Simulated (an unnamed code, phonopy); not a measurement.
# Calculated records

**Grüneisen parameters and expansion of ZrS2 (P-3m1)**

The structure is trigonal, space group P-3m1 (No. 164). The conventional cell has a = 3.628 Å, b = 3.628 Å, c = 5.885 Å, α = 90.00°, β = 90.00°, γ = 120.00°. Zr has 6 S at 2.55 Å nearest. Nearest to S lie 3 Zr at 2.55 Å. Farther neighbours and most contacts between anions are not listed.

```xyz
3
Lattice="3.6282 0.0000 0.0000 -1.8141 3.1421 0.0000 0.0000 0.0000 5.8854" Properties=species:S:1:pos:R:3 pbc="T T T"
Zr    0.0000    0.0000    0.0000
S     1.8141    1.0474    4.4326
S     0.0000    2.0947    1.4528
```

```yaml
method: DFT PBEsol, scalar-relativistic, plane waves, PAW; PAW set soft_1
program: the unnamed code and phonopy 4.10.0
settings_of_one_run: cutoff 420 eV, 9×9×6 k-mesh, fixed occupations, search for lower states off, 3×3×2 q-mesh, PAW set soft 1
cost: 14 runs, 95 s in all on 1 × NVIDIA GB200 with 18 threads of Arm Neoverse V2, shared host (the runs of this entry)
notes: The program’s warnings: field response mesh resolution and phonon interpolation lacks quadrupole term.
volume_expansion_coefficient_at_300_k: 52.72 1e-6/K
isothermal_bulk_modulus_at_300_k: 14.54 GPa
c_p_at_300_k: 22.79 J/mol-atom/K
grueneisen_parameter_at_300_k: 0.465
mean_mode_grueneisen_parameter_at_300_k: 0.553
```

Near room temperature ZrS2 expands by 52.7 × 10⁻⁶/K in volume by PBEsol, with C_P = 22.8 J/(mol K) per mole of atoms and B_T = 14.5 GPa. The table stops at 700 K because beyond it the fitted volume comes within 1 % of the largest computed cell, where the fit loses its support.

## Grüneisen parameters and expansion of HfS2 (P-3m1)

Symmetry: P-3m1, No. 164, trigonal system. The conventional cell has a = 3.557 Å, b = 3.557 Å, c = 5.680 Å, α = 90.00°, β = 90.00°, γ = 120.00°. Nearest to Hf lie 6 S at 2.51 Å. Nearest to S lie 3 Hf at 2.51 Å. Farther neighbours and most contacts between anions are not listed.

```
Hf S
1.0
     3.55663    0.00000    0.00000
    -1.77831    3.08013    0.00000
     0.00000    0.00000    5.68022
Hf S
1 2
Direct
  0.00000 0.00000 0.00000
  0.66667 0.33333 0.74547
  0.33333 0.66667 0.25453
```

```yaml
method: DFT LDA, scalar-relativistic, plane waves, PAW; PAW set soft_1
program: the unnamed code and phonopy 4.10.0
settings_of_one_run: cutoff 420 eV, 9×9×6 k-mesh, fixed occupations, search for lower states off, 3×3×2 q-mesh, PAW set soft 1
cost: 15 runs, 3.5 min in all on 1 × NVIDIA GB200 with 18 threads of Arm Neoverse V2, shared host (the runs of this entry)
notes: The program’s warnings: field response mesh resolution and phonon interpolation lacks quadrupole term.
volume_expansion_coefficient_at_300_k: 37.82 1e-6/K
isothermal_bulk_modulus_at_300_k: 30.53 GPa
c_p_at_300_k: 22.77 J/mol-atom/K
grueneisen_parameter_at_300_k: 0.647
mean_mode_grueneisen_parameter_at_300_k: 0.693
```

Near room temperature HfS2 expands by 37.8 × 10⁻⁶/K in volume by LDA, with C_P = 22.8 J/(mol K) per mole of atoms and B_T = 30.5 GPa. C_P at room temperature is 91 % of the classical 3R an atom, so the stiffest modes are still partly frozen out.

**ZrS2 (P-3m1): a volume series of phonon spectra**

Symmetry: P-3m1, No. 164, trigonal system. The conventional cell has a = 3.595 Å, b = 3.595 Å, c = 5.653 Å, α = 90.00°, β = 90.00°, γ = 120.00°. Zr has 6 S at 2.53 Å nearest. Nearest to S lie 3 Zr at 2.53 Å. Farther neighbours and most contacts between anions are not listed.

```yaml
method: DFT LDA, scalar-relativistic, plane waves, PAW; PAW set soft_1
program: the unnamed code and phonopy 4.10.0
settings_of_one_run: cutoff 420 eV, 12×12×6 k-mesh, fixed occupations, search for lower states off, 3×3×2 q-mesh, PAW set soft 1
cost: 15 runs, 3.1 min in all on 1 × NVIDIA GB200 with 18 threads of Arm Neoverse V2, shared host (the runs of this entry)
notes: The program’s warnings: field response mesh resolution and phonon interpolation lacks quadrupole term.
volume_expansion_coefficient_at_300_k: 40.47 1e-6/K
isothermal_bulk_modulus_at_300_k: 30.98 GPa
c_p_at_300_k: 22.74 J/mol-atom/K
grueneisen_parameter_at_300_k: 0.717
mean_mode_grueneisen_parameter_at_300_k: 0.762
```

Near room temperature ZrS2 expands by 40.5 × 10⁻⁶/K in volume by LDA, with C_P = 22.7 J/(mol K) per mole of atoms and B_T = 31.0 GPa. C_P at room temperature is 91 % of the classical 3R an atom, so the stiffest modes are still partly frozen out.

[Logs are printed without paths, hosts, clocks, repeated set-up lines and the standing remarks that a program may print on its own settings, such as how far it seeks lower states.]

[Hosts, paths, dates, database ids (printed as entryN), source tags and the programs' standing remarks are cut or masked in the printed files.]

[A step with changed settings may run another functional than the one named; its input shows which.]
